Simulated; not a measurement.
## Charge state +1 of V_B in BP (F-43m)

Wanted: the geometry of V_B at charge +1 in BP (F-43m), and the states that it brings. We take a cell of 64 host atoms with 1 B taken out.

Program: an electronic-structure code. Level of theory: plane-wave PAW DFT, r2SCAN; relaxation and single points of a defect supercell at fixed charge in a uniform background. Results are calculated unless marked as measured.

## 1. The starting structure

The cell holds 63 atoms: 31 B and 32 P. Cell: a = 9.073 Å, b = 9.073 Å, c = 9.073 Å, α = 90.0°, β = 90.0°, γ = 90.0°. It derives from BP (space group F-43m). Nearest the centre at fractional (0.500, 0.500, 0.500): P16 at 1.96 Å, P23 at 1.96 Å, P60 at 1.96 Å, P38 at 1.96 Å, B57 at 3.21 Å, B59 at 3.21 Å, B58 at 3.21 Å, B28 at 3.21 Å. The cell carries charge +1.

Coordinates:

```xyz
63
Lattice="9.0727 0.0000 0.0000 0.0000 0.0000 -9.0727 0.0000 9.0727 0.0000" Properties=species:S:1:pos:R:3 pbc="T T T"
B     0.0000    0.0000    0.0000
B     0.0000    2.2682   -2.2682
B     2.2682    2.2682    0.0000
B     2.2682    0.0000   -2.2682
P     1.1341    1.1341   -1.1341
P     1.1341    3.4023   -3.4023
P     3.4023    3.4023   -1.1341
P     3.4023    1.1341   -3.4023
B     0.0000    4.5364    0.0000
B     0.0000    6.8046   -2.2682
B     2.2682    6.8046    0.0000
B     2.2682    4.5364   -2.2682
P     1.1341    5.6705   -1.1341
P     1.1341    7.9386   -3.4023
P     3.4023    7.9386   -1.1341
P     3.4023    5.6705   -3.4023
B     0.0000    0.0000   -4.5364
B     0.0000    2.2682   -6.8046
B     2.2682    2.2682   -4.5364
B     2.2682    0.0000   -6.8046
P     1.1341    1.1341   -5.6705
P     1.1341    3.4023   -7.9386
P     3.4023    3.4023   -5.6705
P     3.4023    1.1341   -7.9386
B     0.0000    4.5364   -4.5364
B     0.0000    6.8046   -6.8046
B     2.2682    6.8046   -4.5364
B     2.2682    4.5364   -6.8046
P     1.1341    5.6705   -5.6705
P     1.1341    7.9386   -7.9386
P     3.4023    7.9386   -5.6705
P     3.4023    5.6705   -7.9386
B     4.5364    0.0000    0.0000
B     4.5364    2.2682   -2.2682
B     6.8046    2.2682    0.0000
B     6.8046    0.0000   -2.2682
P     5.6705    1.1341   -1.1341
P     5.6705    3.4023   -3.4023
P     7.9386    3.4023   -1.1341
P     7.9386    1.1341   -3.4023
B     4.5364    4.5364    0.0000
B     4.5364    6.8046   -2.2682
B     6.8046    6.8046    0.0000
B     6.8046    4.5364   -2.2682
P     5.6705    5.6705   -1.1341
P     5.6705    7.9386   -3.4023
P     7.9386    7.9386   -1.1341
P     7.9386    5.6705   -3.4023
B     4.5364    0.0000   -4.5364
B     4.5364    2.2682   -6.8046
B     6.8046    2.2682   -4.5364
B     6.8046    0.0000   -6.8046
P     5.6705    1.1341   -5.6705
P     5.6705    3.4023   -7.9386
P     7.9386    3.4023   -5.6705
P     7.9386    1.1341   -7.9386
B     4.5364    6.8046   -6.8046
B     6.8046    6.8046   -4.5364
B     6.8046    4.5364   -6.8046
P     5.6705    5.6705   -5.6705
P     5.6705    7.9386   -7.9386
P     7.9386    7.9386   -5.6705
P     7.9386    5.6705   -7.9386
```

The host's dielectric constants go in as inputs: 9.31 for the electrons alone, 9.42 with the ions, computed on the host (DFPT, PBEsol, on the r2SCAN cell), and a cell off the functional's own equilibrium shifts the ionic part.

The cell's shortest repeat is 9.1 Å.

## 2. Relaxation, r2SCAN

Each atom starts 0.05 Å or so off its site in a random direction: a symmetric start keeps its symmetry, and would miss off-centre moves and Jahn–Teller distortions. Forces are taken at one point at (¼, ¼, ¼). The cell holds 1 electron fewer than the neutral one, with a uniform background that keeps it neutral on the whole.

File qp1.relax/input.yaml:

```yaml
crystal:
  lattice:
    - [4.53637082, 0.0, 0.0]
    - [0.0, 0.0, -4.53637082]
    - [0.0, 4.53637082, 0.0]
  atoms:
    - { symbol: B, position: [0.0, 0.0, 0.0] }
    - { symbol: B, position: [0.0, 0.5, 0.5] }
    - { symbol: B, position: [0.5, 0.0, 0.5] }
    - { symbol: B, position: [0.5, 0.5, 0.0] }
    - { symbol: P, position: [0.25, 0.25, 0.25] }
    - { symbol: P, position: [0.25, 0.75, 0.75] }
    - { symbol: P, position: [0.75, 0.25, 0.75] }
    - { symbol: P, position: [0.75, 0.75, 0.25] }
  supercell: [2, 2, 2]
  defects: [{ vacancy: 56 }]
total_charge: 1
basis:
  ecutwfc: 500
  xc_grid: 2
hamiltonian:
  xc: r2scan
  pseudopotentials: { kind: paw, paw: { folder: soft_1 } }
kpoints:
  mp_grid: { grid: [1, 1, 1], shift: [0.25, 0.25, 0.25] }
scf:
  occupations: { method: fixed }
  max_iter: 100
output:
  forces: true
  charged_corrections: { epsilon: 9.31, static_epsilon: 9.42 }
relax:
  f_tol: 0.02
  max_steps: 80
  random_displacement: { amplitude: 0.05, seed: 5518 }
checkpoint:
  write: "../qp1.relax.run"
  compress: false
  write_wavefunctions: true
  write_every: 100000
```

Started as:

```console
$ dft run input.yaml --threads 4 --pin off --max-ram 7536MiB --backend cpu --events-out ev --progress --plain --runs-dir out
```

Numbers of over 12 decimals in the logs are rounded to 6 here.

What it wrote:

```text
[... repeated set-up lines and file paths are left out, and long positions are rounded to six places ...]
Engine: dft, x86_64-unknown-linux-gnu
Pseudopotentials: kind: paw
Pseudopotential: B, paw, valence charge 3, recommended cutoff 500 eV (meta_gga), soft_1/B.paw
Pseudopotential: P, paw, valence charge 5, recommended cutoff 500 eV (meta_gga), soft_1/P.paw
Functional definition: r2SCAN
  parameter k0 = 0.174
  parameter k1 = 0.065
  parameter a1 = 4.9479
  exchange = r2scan_x(k0 = k0, k1 = k1, a1 = a1)
  correlation = r2scan_c
Crystal: 63 atoms, lattice volume = 746.819 Å³
Basis set: ecut = 500 eV, 18949 PW (Γ), exchange–correlation on 144×144×144 points (8 copies of the dense FFT grid, shifted against one another)
Bands: 189, of which v1, the nominal top of the filled ones, is band 126 counted from 1 (125 counted from 0)
Symmetry: 1 space group operations
k-points: 1
Non-local potential: B, projectors of the file, l = 0: 2, l = 1: 2, l = 2: 1
Non-local potential: P, projectors of the file, l = 0: 2, l = 1: 2, l = 2: 1
PAW form: soft (Blöchl's): semilocal exchange-correlation on the pseudo side does not see the compensation charge
PAW frozen core: B, regenerated for the run's functional (the file was generated under x = pbe(κ = 0.804, μ = 0.219515), c = pbe(β = 0.066725))
PAW frozen core: P, regenerated for the run's functional (the file was generated under x = pbe(κ = 0.804, μ = 0.219515), c = pbe(β = 0.066725))
PAW one-centre angular grid: B, 302 points (default); XC on 223 of its mesh's 2233 points in the sphere
PAW one-centre angular grid: P, 302 points (default); XC on 160 Gauss nodes
Initial density: superposition of atomic densities (chi_scale 0.1, normalization cell, long waves kept (reshape's long-wave potential 0.02 eV rms))
Initial wavefunctions: pseudopotential atomic-orbital guess
Functional: x = r2scan, c = r2scan; τ floored in thin density (d = 2e-4 eV/Å³)
SCF iter   1: F=—  HF=-29193.834873 eV  |F-HF|=—  |Δ(HF+E_count)|=         —  Δρ=8.61e-2  dr2=6.45e1  dr2_τ=6.60e0  ethr=3.10e-3  ⟨swp⟩=5.0  Hψ=671  notcnv=0  defer=61
preconditioner: auto → Resta (q_TF=auto, 2.276 Å⁻¹)  ε∞=4.5  [insulator: Δε(μ)=0.530 eV  Ē_g=11.552 eV  n_scr=146 (ndim 8)  ℏωp=21.6 eV  f_vac=0.000  ε∞_Penn≈4.5]
SCF iter   2: F=—  HF=-29181.673335 eV  |F-HF|=—  |Δ(HF+E_count)|=    1.22e1  Δρ=4.15e-2  dr2=1.24e1  dr2_τ=3.03e-1  ethr=3.10e-3  ⟨swp⟩=3.0  Hψ=326  notcnv=0  defer=61
SCF iter   3: F=—  HF=-29180.508414 eV  |F-HF|=—  |Δ(HF+E_count)|=    1.16e0  Δρ=1.03e-2  dr2=9.18e-1  dr2_τ=2.44e-2  ethr=3.10e-3  ⟨swp⟩=3.0  Hψ=263  notcnv=0  defer=61
SCF iter   4: F=—  HF=-29180.531884 eV  |F-HF|=—  |Δ(HF+E_count)|=   2.35e-2  Δρ=2.43e-3  dr2=1.33e-1  dr2_τ=3.28e-3  ethr=3.64e-4  ⟨swp⟩=3.0  Hψ=291  notcnv=0  defer=61
SCF iter   5: F=—  HF=-29180.529244 eV  |F-HF|=—  |Δ(HF+E_count)|=   2.64e-3  Δρ=1.17e-3  dr2=2.34e-2  dr2_τ=5.44e-4  ethr=5.28e-5  ⟨swp⟩=3.0  Hψ=219  notcnv=0  defer=61
SCF iter   6: F=—  HF=-29180.529088 eV  |F-HF|=—  |Δ(HF+E_count)|=   1.55e-4  Δρ=5.07e-4  dr2=3.81e-3  dr2_τ=1.03e-4  ethr=9.28e-6  ⟨swp⟩=3.0  Hψ=190  notcnv=0  defer=61
SCF iter   7: F=—  HF=-29180.529672 eV  |F-HF|=—  |Δ(HF+E_count)|=   5.83e-4  Δρ=1.35e-4  dr2=1.23e-4  dr2_τ=7.33e-6  ethr=1.51e-6  ⟨swp⟩=3.0  Hψ=273  notcnv=0  defer=61
SCF iter   8: F=—  HF=-29180.529717 eV  |F-HF|=—  |Δ(HF+E_count)|=   4.55e-5  Δρ=3.73e-5  dr2=1.20e-5  dr2_τ=3.74e-7  ethr=4.89e-8  ⟨swp⟩=3.0  Hψ=260  notcnv=0  defer=61
SCF iter   9: F=-29180.529719 eV  HF=-29180.529720 eV  |F-HF|=8.74e-7  |Δ(HF+E_count)|=   2.78e-6  Δρ=8.94e-6  dr2=1.38e-6  dr2_τ=5.58e-8  ethr=3.97e-9  ⟨swp⟩=5.0  Hψ=527  notcnv=0
SCF 1 converged in 9 iterations: F = -29180.529719 eV  dr2 = 1.38e-6
  greatest PAW one-centre occupation: 0.780 electrons in one spin orbital (limit 2), on the P atom at site 22 (counted from 0), in its partial waves of l = 0
relax step   1: F+E_penalty+E_count = -29180.52971904 eV  Δ(F+E_penalty+E_count) = +0.000e0 eV  max|allowed force component| = 1.998e0 eV/Å  Δτ_max = 0.0000 Å  (9 SCF iters, dr2 threshold 1.00e-5 eV, accepted)
[... the SCF cycles and remarks between the steps are left out from here to the last step ...]
relax step   2: F+E_penalty+E_count = -29181.93855034 eV  Δ(F+E_penalty+E_count) = -1.409e0 eV  max|allowed force component| = 9.501e-1 eV/Å  Δτ_max = 0.0867 Å  (5 SCF iters, dr2 threshold 1.00e-4 eV, accepted)
relax step   3: F+E_penalty+E_count = -29182.31806269 eV  Δ(F+E_penalty+E_count) = -3.795e-1 eV  max|allowed force component| = 2.977e-1 eV/Å  Δτ_max = 0.0636 Å  (5 SCF iters, dr2 threshold 5.64e-5 eV, accepted)
relax step   4: F+E_penalty+E_count = -29182.22197701 eV  Δ(F+E_penalty+E_count) = +9.609e-2 eV  max|allowed force component| = 6.888e-1 eV/Å  Δτ_max = 0.0922 Å  (6 SCF iters, dr2 threshold 8.70e-6 eV, rejected (line search))
relax step   5: F+E_penalty+E_count = -29182.34426605 eV  Δ(F+E_penalty+E_count) = -2.620e-2 eV  max|allowed force component| = 2.785e-2 eV/Å  Δτ_max = 0.0252 Å  (8 SCF iters, accepted)
relax step   6: F+E_penalty+E_count = -29182.34448563 eV  Δ(F+E_penalty+E_count) = -2.196e-4 eV  max|allowed force component| = 9.885e-3 eV/Å  Δτ_max = 0.0037 Å  (5 SCF iters, accepted)
SCF iter   1: F=—  HF=-29182.344015 eV  |F-HF|=—  |Δ(HF+E_count)|=         —  Δρ=9.19e-5  dr2=9.21e-5  dr2_τ=1.68e-5  ethr=2.53e-7  ⟨swp⟩=5.0  Hψ=372  notcnv=0  defer=61
SCF iter   2: F=—  HF=-29182.344530 eV  |F-HF|=—  |Δ(HF+E_count)|=   5.15e-4  Δρ=4.25e-5  dr2=9.55e-6  dr2_τ=3.11e-7  ethr=3.65e-8  ⟨swp⟩=2.0  Hψ=238  notcnv=0  defer=61
SCF iter   3: F=—  HF=-29182.344530 eV  |F-HF|=—  |Δ(HF+E_count)|=   5.17e-8  Δρ=1.91e-5  dr2=1.93e-6  dr2_τ=2.64e-8  ethr=3.79e-9  ⟨swp⟩=2.0  Hψ=188  notcnv=0  defer=61
SCF iter   4: F=—  HF=-29182.344530 eV  |F-HF|=—  |Δ(HF+E_count)|=   3.19e-7  Δρ=3.58e-6  dr2=2.00e-7  dr2_τ=5.24e-9  ethr=7.66e-10  ⟨swp⟩=2.0  Hψ=229  notcnv=0  defer=61
SCF iter   5: F=-29182.344530 eV  HF=-29182.344530 eV  |F-HF|=1.68e-9  |Δ(HF+E_count)|=   7.71e-9  Δρ=1.43e-6  dr2=1.94e-8  dr2_τ=4.46e-10  ethr=3.97e-11  ⟨swp⟩=5.0  Hψ=563  notcnv=0
SCF 7 converged in 5 iterations: F = -29182.344530 eV  dr2 = 1.94e-8
relax step   7: F+E_penalty+E_count = -29182.34453049 eV  Δ(F+E_penalty+E_count) = -4.486e-5 eV  max|allowed force component| = 7.201e-3 eV/Å  Δτ_max = 0.0022 Å  (5 SCF iters, accepted)
NSCF: frozen V_eff on 1 k-points
the band table was solved once a step of the walk had ended and its energy, with any forces and stress, was formed, with the checks that follow a solve (1131 applications of the Hamiltonian). They found nothing against the state; [...]
iter 1 solved again at ethr=7.69e-12 eV; its pass at ethr=3.10e-3 eV (dr2=1.94e-8 eV) is discarded
SCF iter   1: F=—  HF=-29182.344530 eV  |F-HF|=—  |Δ(HF+E_count)|=         —  Δρ=1.43e-6  dr2=1.94e-8  dr2_τ=4.46e-10  ethr=7.69e-12  ⟨swp⟩=1.0  Hψ=527  notcnv=0
SCF iter   2: F=-29182.344530 eV  HF=-29182.344530 eV  |F-HF|=2.31e-9  |Δ(HF+E_count)|=   2.95e-9  Δρ=8.00e-7  dr2=4.38e-9  dr2_τ=7.94e-11  ethr=7.69e-12  ⟨swp⟩=4.0  Hψ=378  notcnv=0
SCF 8 converged in 2 iterations: F = -29182.344530 eV  dr2 = 4.38e-9
NSCF: frozen V_eff on 1 k-points
the band table was solved once a step of the walk had ended and its energy, with any forces and stress, was formed, with the checks that follow a solve (684 applications of the Hamiltonian). They found nothing against the state; [...]
SCF converged after 2 iterations
Free energy (F): -29182.344530 eV
Harris-Foulkes:  -29182.344530 eV  (|F-HF|=2.31e-9)
Internal energy: -29182.344530 eV  (E = F + TS)
E sigma→0 (E₀):  -29182.344530 eV
Fermi energy:    9.023841 eV
--- Per-component energies (eV) ---
  E_band       = 562.723432
  E_kinetic    = 3780.833837
  E_local      = -2006.052806  (includes V_loc(G=0)·N_el)
  E_nonlocal   = 1235.207591
  E_hartree    = 571.965077
  E_xc         = -3199.117207
  E_vxc        = -3422.586530  (∫ρ·V_xc dr)
  E_paw        = -20579.596152  (= ΣΔE_a)
  E_vpaw       = -324.018759  (= ΣTr[D̂ρ^β])
  E_aug_tail   = 0.000008  (compensation charges beyond the density's cutoff)
  E_vtau       = 155.410097  (kinetic-family band-sum trace: ∫τ·v_τ [+ j·A + Jᵃ·Aᵃ] dr)
  E_ewald      = -8982.106218
  E_core_change = -3.478661  (= ΣΔE_core)
  E_smearing   = -0.000000  (= −TS)
  E_closure    = 0.000000  (closes the sum)
  E_deformation_potential = 16.064604  (in the stress; not in F)
  Σ components = -29182.344530   (vs F -29182.344530, Δ=0.00e0)
--- Forces (eV/Å), atoms counted from 1 ---
  atom   1  B     -0.00017517    -0.00047786     0.00098197
  atom   2  B     -0.00038980    -0.00023216     0.00123824
  [... 9 atoms left out ...]
  atom  12  B     -0.00135881    -0.00228331     0.00125344
  [... 3 atoms left out ...]
  atom  16  P      0.00383889     0.00320614    -0.00719869
  [... 2 atoms left out ...]
  atom  19  B     -0.00097632    -0.00147280    -0.00034593
  [... 3 atoms left out ...]
  atom  23  P      0.00004726     0.00069609     0.00078841
  [... 3 atoms left out ...]
  atom  27  B     -0.00111833    -0.00040331     0.00370652
  atom  28  B      0.00038644    -0.00093830    -0.00019565
  [... 9 atoms left out ...]
  atom  38  P     -0.00040751    -0.00040928    -0.00156318
  [... 3 atoms left out ...]
  atom  42  B      0.00003775     0.00123871     0.00169921
  [... 7 atoms left out ...]
  atom  50  B     -0.00007278    -0.00078349    -0.00002521
  [... 9 atoms left out ...]
  atom  60  P     -0.00092003     0.00367791     0.00029243
  [... 3 atoms left out ...]
  max |Σ_I F_I| component: 1.10e-3 eV/Å
--- Charged-cell corrections in eV (Makov–Payne, q = +1.000 e, ε = 9.420) ---
  F (periodic)     = -29182.344530  (uncorrected; the corrections below are reported, never added to it)
  E_corr1          = +0.239022  (monopole, q²α_M/2εL)
  F Makov-Payne    = -29182.105509  (F + E_corr1; no measured alignment; for a localised charge, not one spread in a band: unchecked)
  no potential alignment in this run, which stands beside a crystal: run the host's input off dft write-host-input, and read the two finished runs by dft place-levels (neither reads a slab, a wire or a sheet, whose cell leaves a vacuum)
--- Band table (eV) ---
  k-point 0: bands = ["-6.8802", "-6.1523", "-6.1465", "-5.9962", [... 181 left out ...] "15.1670", "15.1747", "15.3714", "15.3977"]
--- Relaxed structure (7 steps of the walk, 6 accepted, 0 SCFs on fresh bases) ---
  F+E_penalty+E_count = -29182.34453049 eV   max|allowed force component| = 7.201e-3 eV/Å
  atoms:
    - { symbol: B, position: [0.000580, -0.000257, -0.000267] }
    - { symbol: B, position: [0.000198, 0.249702, 0.249884] }
    [... 9 atoms left out ...]
    - { symbol: B, position: [0.253120, 0.252277, 0.498483] }
    [... 3 atoms left out ...]
    - { symbol: P, position: [0.374982, 0.374127, 0.626523] }
    [... 2 atoms left out ...]
    - { symbol: B, position: [0.248753, 0.497982, 0.247248] }
    [... 3 atoms left out ...]
    - { symbol: P, position: [0.368022, 0.624324, 0.365688] }
    [... 3 atoms left out ...]
    - { symbol: B, position: [0.253445, 0.503344, 0.748212] }
    - { symbol: B, position: [0.253206, 0.746498, 0.501857] }
    [... 9 atoms left out ...]
    - { symbol: P, position: [0.625152, 0.367182, 0.365704] }
    [... 3 atoms left out ...]
    - { symbol: B, position: [0.504167, 0.252599, 0.748209] }
    [... 7 atoms left out ...]
    - { symbol: B, position: [0.502551, 0.747608, 0.251149] }
    [... 9 atoms left out ...]
    - { symbol: P, position: [0.621613, 0.620763, 0.628451] }
    [... 3 atoms left out ...]
```

Elapsed: 32 s, on 4 threads of Intel Xeon 6975P-C (Granite Rapids), shared host; peak memory 1.5 GiB.

Relaxation path:

| step | energy less that of the first step (eV) | largest force component (eV/Å) |
| --- | --- | --- |
| 1 | 0.0000 | 1.9981 |
| 2 | -1.4088 | 0.9501 |
| 3 | -1.7883 | 0.2977 |
| 4 | -1.6923 | 0.6888 |
| 5 | -1.8145 | 0.0278 |
| 6 | -1.8148 | 0.0099 |
| 7 | -1.8148 | 0.0072 |

Relaxation step 4 was tried and not accepted.

The atoms that moved most (Å, from the sites as typed, ahead of the random displacement, the mean shift of all atoms taken out):

| atom | dx | dy | dz | length |
| --- | --- | --- | --- | --- |
| P23 | -0.067 | -0.080 | 0.002 | 0.105 |
| P38 | -0.002 | -0.080 | 0.067 | 0.104 |
| P60 | -0.035 | 0.036 | 0.035 | 0.061 |
| B27 | 0.027 | -0.012 | -0.034 | 0.045 |
| B42 | 0.034 | -0.012 | -0.027 | 0.045 |
| B44 | -0.028 | 0.021 | -0.025 | 0.043 |
| B28 | 0.025 | 0.021 | 0.028 | 0.043 |
| B59 | -0.020 | 0.032 | 0.020 | 0.042 |

The largest force component ends at 0.0072 eV/Å, within the tolerance of 0.02 eV/Å. The energy fell by 1.81 eV, counted from the randomly displaced start.

The atoms nearest to the centre after the run:

| atom | distance (Å) |
| --- | --- |
| P60 | 1.943 |
| P16 | 1.977 |
| P23 | 2.047 |
| P38 | 2.056 |
| B28 | 3.165 |
| B12 | 3.173 |
| B27 | 3.174 |
| B44 | 3.175 |
| B42 | 3.180 |
| B59 | 3.180 |
| B50 | 3.185 |
| B51 | 3.190 |
| B57 | 3.216 |
| B58 | 3.222 |
| B19 | 3.233 |

(Part 1 of 2 ends here.)

[Logs are printed without paths, hosts, clocks, repeated set-up lines and the standing remarks that a program may print on its own settings, such as how far it seeks lower states.]

[Hosts, paths, dates, database ids (printed as entryN), source tags and the programs' standing remarks are cut or masked in the printed files.]

[A defect's name tells the site on which it was built; relaxed atoms can leave that site.]

[For some hosts the program warned that the k-mesh of the response run may be too coarse for force constants and the static dielectric constant; such warnings are not shown here.]
